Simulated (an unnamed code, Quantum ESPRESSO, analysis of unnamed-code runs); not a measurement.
**Al2ZnS4 (Fd-3m), V_S hop (3.3 Å): attempt frequency at charge +2**

Aim: the prefactor of a hop in Al2ZnS4 (Fd-3m) (V_S hop (3.3 Å), charge +2) from the modes of the moving atom at the start and at the top of a path found beforehand. Model: a cell of 56 host atoms with 1 S taken out.

Program: the unnamed code. Level of theory: plane-wave PAW DFT, PBEsol; finite-difference force constants of the moving atom alone. Results are calculated unless marked as measured.

### Step 1. Starting point

The cell holds 55 atoms: 16 Al, 8 Zn and 31 S. Cell: a = 9.974 Å, b = 9.974 Å, c = 9.974 Å, α = 90.0°, β = 90.0°, γ = 90.0°. It derives from Al2ZnS4 (space group Fd-3m). Nearest the centre at fractional (0.500, 0.616, 0.500): S55 at 1.55 Å, Al12 at 1.99 Å, Al6 at 1.99 Å, S32 at 2.76 Å, S50 at 2.77 Å, Al15 at 2.98 Å, S29 at 3.08 Å, S43 at 3.08 Å. The cell carries charge +2.

The cell's shortest repeat is 10.0 Å.

### Step 2. Vibrations of the moving atom at the start point

Harmonic transition-state theory takes the prefactor from the modes at the minimum and at the top. Only the moving atom is displaced, by 0.02 Å, which takes six displaced runs and a reference; the host's atoms are held.

Input file qp2.start.modes/input.yaml:

```yaml
crystal:
  lattice:
    - [9.9740448, 0.0, 0.0]
    - [0.0, 9.9740448, 0.0]
    - [0.0, 0.0, 9.9740448]
  atoms:
    - { symbol: Al, position: [0.3770162, 0.34274245, 0.62301725] }
    - { symbol: Al, position: [0.37518584, 0.87866786, 0.12587276] }
    - { symbol: Al, position: [0.87458627, 0.37497481, 0.12539793] }
    - { symbol: Al, position: [0.87405683, 0.87845006, 0.62496618] }
    - { symbol: Al, position: [0.37520395, 0.12591591, 0.87863499] }
    - { symbol: Al, position: [0.3770169, 0.62303689, 0.34272143] }
    - { symbol: Al, position: [0.87457659, 0.12542798, 0.37495078] }
    - { symbol: Al, position: [0.87404097, 0.62499661, 0.87840374] }
    - { symbol: Al, position: [0.12153221, 0.12567122, 0.62478806] }
    - { symbol: Al, position: [0.12150534, 0.62481872, 0.12563561] }
    - { symbol: Al, position: [0.62503645, 0.12558322, 0.1255587] }
    - { symbol: Al, position: [0.65705609, 0.62310707, 0.62306969] }
    - { symbol: Al, position: [0.12430829, 0.37066911, 0.87571345] }
    - { symbol: Al, position: [0.12432219, 0.87577304, 0.37063178] }
    - { symbol: Al, position: [0.62487256, 0.37507051, 0.3750164] }
    - { symbol: Al, position: [0.62946176, 0.8760693, 0.87602343] }
    - { symbol: Zn, position: [0.24798916, 0.25265256, 0.25262192] }
    - { symbol: Zn, position: [0.21230385, 0.78907298, 0.78902914] }
    - { symbol: Zn, position: [0.74895839, 0.25243148, 0.75276032] }
    - { symbol: Zn, position: [0.74896494, 0.75281185, 0.25238125] }
    - { symbol: Zn, position: [-0.00251231, 0.00147438, 0.00144096] }
    - { symbol: Zn, position: [0.00609555, 0.49374147, 0.49370803] }
    - { symbol: Zn, position: [0.50524649, -0.00716854, 0.49391683] }
    - { symbol: Zn, position: [0.50523476, 0.49394858, -0.00718442] }
    - { symbol: S, position: [0.38349539, 0.11934559, 0.11930337] }
    - { symbol: S, position: [0.88082531, 0.1188707, 0.61634761] }
    - { symbol: S, position: [0.88080995, 0.61638521, 0.11883002] }
    - { symbol: S, position: [0.36563762, 0.36666534, 0.85974054] }
    - { symbol: S, position: [0.36564319, 0.85977711, 0.36663439] }
    - { symbol: S, position: [0.86461337, 0.36615488, 0.366121] }
    - { symbol: S, position: [0.86747036, 0.86544455, 0.86541541] }
    - { symbol: S, position: [0.38246553, 0.39042007, 0.39039552] }
    - { symbol: S, position: [0.38681469, 0.88722963, 0.88719477] }
    - { symbol: S, position: [0.88441179, 0.38533615, 0.8843398] }
    - { symbol: S, position: [0.88440888, 0.88438054, 0.38529714] }
    - { symbol: S, position: [0.3658909, 0.11663882, 0.63384977] }
    - { symbol: S, position: [0.36589408, 0.63387171, 0.1166336] }
    - { symbol: S, position: [0.86561745, 0.13479384, 0.13476852] }
    - { symbol: S, position: [0.88332159, 0.63417911, 0.63414883] }
    - { symbol: S, position: [0.14017806, 0.36697781, 0.63440455] }
    - { symbol: S, position: [0.13436168, 0.86571588, 0.13247173] }
    - { symbol: S, position: [0.63348677, 0.36693229, 0.13521621] }
    - { symbol: S, position: [0.6330873, 0.86017405, 0.6345945] }
    - { symbol: S, position: [0.13437366, 0.1324929, 0.86567983] }
    - { symbol: S, position: [0.14018378, 0.634444, 0.36694201] }
    - { symbol: S, position: [0.63348894, 0.13525339, 0.36688674] }
    - { symbol: S, position: [0.63308077, 0.63462157, 0.86013699] }
    - { symbol: S, position: [0.11595729, 0.38472956, 0.11573529] }
    - { symbol: S, position: [0.1132402, 0.88607398, 0.61400201] }
    - { symbol: S, position: [0.61027597, 0.38962838, 0.61769827] }
    - { symbol: S, position: [0.61521561, 0.88409713, 0.11609075] }
    - { symbol: S, position: [0.11595042, 0.11578212, 0.38470709] }
    - { symbol: S, position: [0.113233, 0.61403075, 0.88604068] }
    - { symbol: S, position: [0.61521812, 0.11613446, 0.88406637] }
    - { symbol: S, position: [0.61027548, 0.61774796, 0.38960757] }
  symmetry: { detect: false }
total_charge: 2
basis:
  ecutwfc: 420
  xc_grid: 2
hamiltonian:
  xc: pbesol
kpoints:
  mp_grid: { grid: [1, 1, 1], shift: [0.25, 0.25, 0.25] }
scf:
  occupations: { method: fixed }
  max_iter: 120
phonons:
  supercell: [1, 1, 1]
  displaced_sites: [54]
  amplitude: 0.02
```

On the command line:

```console
> dft run input.yaml --threads 16 --pin off --max-ram 26378MiB --backend cpu --events-out ev --progress --plain --runs-dir out
```

Numbers of over 12 decimals in the logs are rounded to 6 here.

Log:

```text
[... repeated set-up lines and file paths are left out, and long positions are rounded to six places ...]
Engine: dft, aarch64-unknown-linux-gnu
Pseudopotentials: kind: paw
Pseudopotential: Al, paw, valence charge 3, recommended cutoff 420 eV (normal), Al.paw
Pseudopotential: Zn, paw, valence charge 12, recommended cutoff 420 eV (normal), Zn.paw
Pseudopotential: S, paw, valence charge 6, recommended cutoff 420 eV (normal), S.paw
Functional definition: PBEsol
  exchange = pbesol_x
  correlation = pbesol_c
Crystal: 55 atoms, lattice volume = 992.234 Å³
Basis set: ecut = 420 eV, 19381 PW (Γ), exchange–correlation on 144×144×144 points (8 copies of the dense FFT grid, shifted against one another)
Bands: 219, of which v1, the nominal top of the filled ones, is band 164 counted from 1 (163 counted from 0)
Symmetry: 1 space group operations
k-points: 1
Non-local potential: Al, projectors of the file, l = 0: 2, l = 1: 2, l = 2: 1
Non-local potential: Zn, projectors of the file, l = 0: 2, l = 1: 2, l = 2: 3, l = 3: 1
Non-local potential: S, projectors of the file, l = 0: 2, l = 1: 2, l = 2: 2
PAW form: soft (Blöchl's): semilocal exchange-correlation on the pseudo side does not see the compensation charge
PAW frozen core: Al, regenerated for the run's functional, and the local potential with it (the file was generated under x = pbe(κ = 0.804, μ = 0.219515), c = pbe(β = 0.066725))
PAW frozen core: Zn, regenerated for the run's functional, and the local potential with it (the file was generated under x = pbe(κ = 0.804, μ = 0.219515), c = pbe(β = 0.066725))
PAW frozen core: S, regenerated for the run's functional, and the local potential with it (the file was generated under x = pbe(κ = 0.804, μ = 0.219515), c = pbe(β = 0.066725))
PAW one-centre angular grid: Al, 110 points (default); XC on 64 Gauss nodes
PAW one-centre angular grid: Zn, 590 points (default); XC on 64 Gauss nodes
PAW one-centre angular grid: S, 110 points (default); XC on 64 Gauss nodes
Initial density: superposition of atomic densities (neutral atoms scaled as one to the charged cell's electrons: chi_scale 0, normalization atom), corrected by the library's trained network
Initial wavefunctions: pseudopotential atomic-orbital guess
Functional: x = pbesol(κ = 0.804, μ = 0.123457), c = pbesol(β = 0.046)
SCF iter   1: F=—  HF=-62144.147748 eV  |F-HF|=—  |Δ(HF+E_count)|=         —  Δρ=1.43e-2  dr2=2.41e0  ethr=1.77e-3  ⟨swp⟩=5.0  Hψ=938  notcnv=0  defer=53
preconditioner: auto → Resta (q_TF=auto, 2.269 Å⁻¹)  ε∞=4.9  [insulator: Δε(μ)=2.619 eV  Ē_g=10.821 eV  n_scr=178 (ndim 8)  ℏωp=21.3 eV  f_vac=0.013  ε∞_Penn≈4.9]
SCF iter   2: F=—  HF=-62143.517793 eV  |F-HF|=—  |Δ(HF+E_count)|=   6.30e-1  Δρ=2.88e-3  dr2=1.21e-1  ethr=7.34e-4  ⟨swp⟩=2.0  Hψ=388  notcnv=0  defer=52
SCF iter   3: F=—  HF=-62143.416607 eV  |F-HF|=—  |Δ(HF+E_count)|=   1.01e-1  Δρ=2.26e-3  dr2=9.04e-2  ethr=3.68e-5  ⟨swp⟩=2.0  Hψ=387  notcnv=0  defer=53
SCF iter   4: F=—  HF=-62143.402027 eV  |F-HF|=—  |Δ(HF+E_count)|=   1.46e-2  Δρ=6.72e-4  dr2=8.87e-3  ethr=2.76e-5  ⟨swp⟩=3.0  Hψ=304  notcnv=0  defer=53
SCF iter   5: F=—  HF=-62143.407625 eV  |F-HF|=—  |Δ(HF+E_count)|=   5.60e-3  Δρ=2.04e-4  dr2=9.57e-4  ethr=2.71e-6  ⟨swp⟩=2.0  Hψ=387  notcnv=0  defer=53
SCF iter   6: F=—  HF=-62143.408117 eV  |F-HF|=—  |Δ(HF+E_count)|=   4.92e-4  Δρ=1.13e-4  dr2=2.17e-4  ethr=2.92e-7  ⟨swp⟩=2.0  Hψ=302  notcnv=0  defer=52
SCF iter   7: F=—  HF=-62143.408405 eV  |F-HF|=—  |Δ(HF+E_count)|=   2.88e-4  Δρ=1.48e-4  dr2=1.65e-4  ethr=6.60e-8  ⟨swp⟩=2.0  Hψ=302  notcnv=0  defer=52
SCF iter   8: F=—  HF=-62143.408439 eV  |F-HF|=—  |Δ(HF+E_count)|=   3.41e-5  Δρ=2.53e-5  dr2=9.93e-6  ethr=5.02e-8  ⟨swp⟩=2.0  Hψ=302  notcnv=0  defer=52
SCF iter   9: F=—  HF=-62143.409909 eV  |F-HF|=—  |Δ(HF+E_count)|=   1.47e-3  Δρ=8.25e-6  dr2=1.17e-6  ethr=3.03e-9  ⟨swp⟩=2.0  Hψ=332  notcnv=0  defer=51
SCF iter  10: F=—  HF=-62143.409912 eV  |F-HF|=—  |Δ(HF+E_count)|=   2.70e-6  Δρ=3.53e-6  dr2=1.32e-7  ethr=3.58e-10  ⟨swp⟩=2.0  Hψ=332  notcnv=0  defer=52
[...]
SCF 1 converged in 14 iterations: F = -62143.409912 eV  dr2 = 4.85e-10
  greatest PAW one-centre occupation: 0.984 electrons in one spin orbital (limit 2), on the Zn atom at site 17 (counted from 0), in its partial waves of l = 2
Initial density: handed on by an earlier stage of this run
Initial wavefunctions: those handed on with the density
[...]
SCF 2 converged in 10 iterations: F = -62143.408113 eV  dr2 = 4.47e-11
[...]
SCF 3 converged in 7 iterations: F = -62143.407977 eV  dr2 = 1.71e-11
[...]
SCF 4 converged in 10 iterations: F = -62143.408041 eV  dr2 = 1.07e-11
[...]
SCF 5 converged in 7 iterations: F = -62143.407966 eV  dr2 = 1.40e-11
[...]
SCF iter   9: F=—  HF=-62143.407955 eV  |F-HF|=—  |Δ(HF+E_count)|=  3.93e-10  Δρ=2.00e-7  dr2=2.58e-10  ethr=1.00e-12  ⟨swp⟩=5.0  Hψ=730  notcnv=0
SCF iter  10: F=-62143.407955 eV  HF=-62143.407955 eV  |F-HF|=2.18e-11  |Δ(HF+E_count)|=  8.00e-11  Δρ=2.98e-8  dr2=1.80e-11  ethr=1.00e-12  ⟨swp⟩=3.0  Hψ=688  notcnv=0
SCF 6 converged in 10 iterations: F = -62143.407955 eV  dr2 = 1.80e-11
iter 1 solved again at ethr=4.60e-10 eV; its pass at ethr=3.10e-3 eV (dr2=1.51e-6 eV) is discarded
SCF iter   1: F=—  HF=-62143.407213 eV  |F-HF|=—  |Δ(HF+E_count)|=         —  Δρ=1.57e-5  dr2=1.23e-6  ethr=4.60e-10  ⟨swp⟩=3.0  Hψ=829  notcnv=0  defer=51
SCF iter   2: F=—  HF=-62143.408125 eV  |F-HF|=—  |Δ(HF+E_count)|=   9.11e-4  Δρ=8.36e-6  dr2=3.20e-7  ethr=3.74e-10  ⟨swp⟩=2.0  Hψ=332  notcnv=0  defer=51
SCF iter   3: F=—  HF=-62143.408125 eV  |F-HF|=—  |Δ(HF+E_count)|=   2.96e-8  Δρ=2.22e-6  dr2=3.13e-8  ethr=9.76e-11  ⟨swp⟩=2.0  Hψ=323  notcnv=0  defer=51
SCF iter   4: F=—  HF=-62143.408125 eV  |F-HF|=—  |Δ(HF+E_count)|=   3.78e-9  Δρ=1.01e-6  dr2=7.14e-9  ethr=9.55e-12  ⟨swp⟩=2.0  Hψ=301  notcnv=0  defer=51
SCF iter   5: F=—  HF=-62143.408125 eV  |F-HF|=—  |Δ(HF+E_count)|=   2.63e-9  Δρ=3.76e-7  dr2=1.59e-9  ethr=2.18e-12  ⟨swp⟩=2.0  Hψ=301  notcnv=0  defer=51
SCF iter   6: F=—  HF=-62143.408125 eV  |F-HF|=—  |Δ(HF+E_count)|=  1.96e-10  Δρ=1.12e-7  dr2=1.56e-10  ethr=1.00e-12  ⟨swp⟩=3.0  Hψ=361  notcnv=0  defer=51
SCF iter   7: F=-62143.408125 eV  HF=-62143.408125 eV  |F-HF|=7.28e-12  |Δ(HF+E_count)|=  6.55e-11  Δρ=4.36e-8  dr2=1.82e-11  ethr=1.00e-12  ⟨swp⟩=4.0  Hψ=668  notcnv=0
SCF 7 converged in 7 iterations: F = -62143.408125 eV  dr2 = 1.82e-11
SCF converged after 14 iterations
Free energy (F): -62143.409912 eV
Harris-Foulkes:  -62143.409912 eV  (|F-HF|=4.80e-10)
Internal energy: -62143.409912 eV  (E = F + TS)
E sigma→0 (E₀):  -62143.409912 eV
Fermi energy:    5.901935 eV
--- Per-component energies (eV) ---
  E_band       = 225.959892
  E_kinetic    = 4773.327542
  E_local      = -20791.786359  (includes V_loc(G=0)·N_el)
  E_nonlocal   = 5950.937140
  E_hartree    = 8640.960821
  E_xc         = -4707.764088
  E_vxc        = -3613.139277  (∫ρ·V_xc dr)
  E_paw        = -39707.838696  (= ΣΔE_a)
  E_vpaw       = -3375.300841  (= ΣTr[D̂ρ^β])
  E_aug_tail   = -0.002899  (compensation charges beyond the density's cutoff)
  E_ewald      = -16309.848866
  E_core_change = 8.605492  (= ΣΔE_core)
  E_smearing   = -0.000000  (= −TS)
  E_closure    = 0.000000  (closes the sum)
  E_deformation_potential = 26.298607  (in the stress; not in F)
  Σ components = -62143.409912   (vs F -62143.409912, Δ=0.00e0)
--- Forces (eV/Å), atoms counted from 1 ---
  atom   1  Al     0.00058330     0.00064703    -0.00141115
  atom   2  Al     0.00204733     0.00093470     0.00073698
  [... 3 atoms left out ...]
  atom   6  Al     0.00017685    -0.00047458     0.00133970
  [... 5 atoms left out ...]
  atom  12  Al    -0.00291940    -0.00045360     0.00035906
  [... 2 atoms left out ...]
  atom  15  Al     0.00143334     0.00088127     0.00177954
  [... 4 atoms left out ...]
  atom  20  Zn    -0.00208232    -0.00164184     0.00110028
  [... 8 atoms left out ...]
  atom  29  S     -0.00295904    -0.00189505    -0.00060502
  [... 2 atoms left out ...]
  atom  32  S     -0.00178718    -0.00169538    -0.00166770
  [... 10 atoms left out ...]
  atom  43  S      0.00047768     0.00144908     0.00101815
  [... 6 atoms left out ...]
  atom  50  S      0.00174704    -0.00174414     0.00056452
  [... 4 atoms left out ...]
  atom  55  S      0.00194624     0.00045989    -0.00278522
  max |Σ_I F_I| component: 3.54e-6 eV/Å
--- Band table (eV) ---
  k-point 0: bands = ["-7.7140", "-7.3771", "-7.3659", "-7.2926", [... 211 left out ...] "12.7331", "12.7393", "12.8622", "12.8885"]
--- Phonons: 6 displaced members + reference (amplitude 0.02 Å, Σ member SCF iterations 51) ---
  symmetry images taken by strict's conditions (phonons.symmetry_images: auto; settled by no image being taken that strict refuses)
  force constants formed among 1 of 55 sites (S 54); the other 54 at rest. The modes move the named sites alone.
  the frequencies, the zero-point energy and the sums are of the block with the acoustic sum rule laid on its rows. Row sums over every site: 4.7e-5 eV/Å² at the most
  transpose residual: 2.3e-4 eV/Å²
  largest component of a force at the reference: 2.8e-3 eV/Å on a named site, 5.1e-3 eV/Å on a site at rest
  frequencies among the named sites at Γ of the cell (cm⁻¹): 245.25 286.73 311.84
  unstable modes among the named sites: 0
  frequencies as built, with no sum rule (cm⁻¹): 245.25 286.73 311.84
  zero-point energy: 0.052310 eV/cell   skipped modes (ω ≤ 0): 0
  not written: the harmonic force-constant file, the file of eigenvectors (these modes' are written with the force constants), the density of states and the dispersion, which are of every site
```

The job ended after 45 s (16 threads of Arm Neoverse N1, shared host; peak memory 1.7 GiB; 10 min of CPU time).

Numbers from this step:

* free energy: -62143.4099 eV
* frequencies of moving atom: 245.3, 286.7, 311.8 cm⁻¹ (negative: imaginary)

The three modes are 245, 287 and 312 cm⁻¹: all real, a minimum for this atom with the others held.

(Part 1 of 2 ends here.)

[Logs are printed without paths, hosts, clocks, repeated set-up lines and the standing remarks that a program may print on its own settings, such as how far it seeks lower states.]

[Hosts, paths, dates, database ids (printed as entryN), source tags and the programs' standing remarks are cut or masked in the printed files.]

[This study's Quantum ESPRESSO runs used version 7.5.]
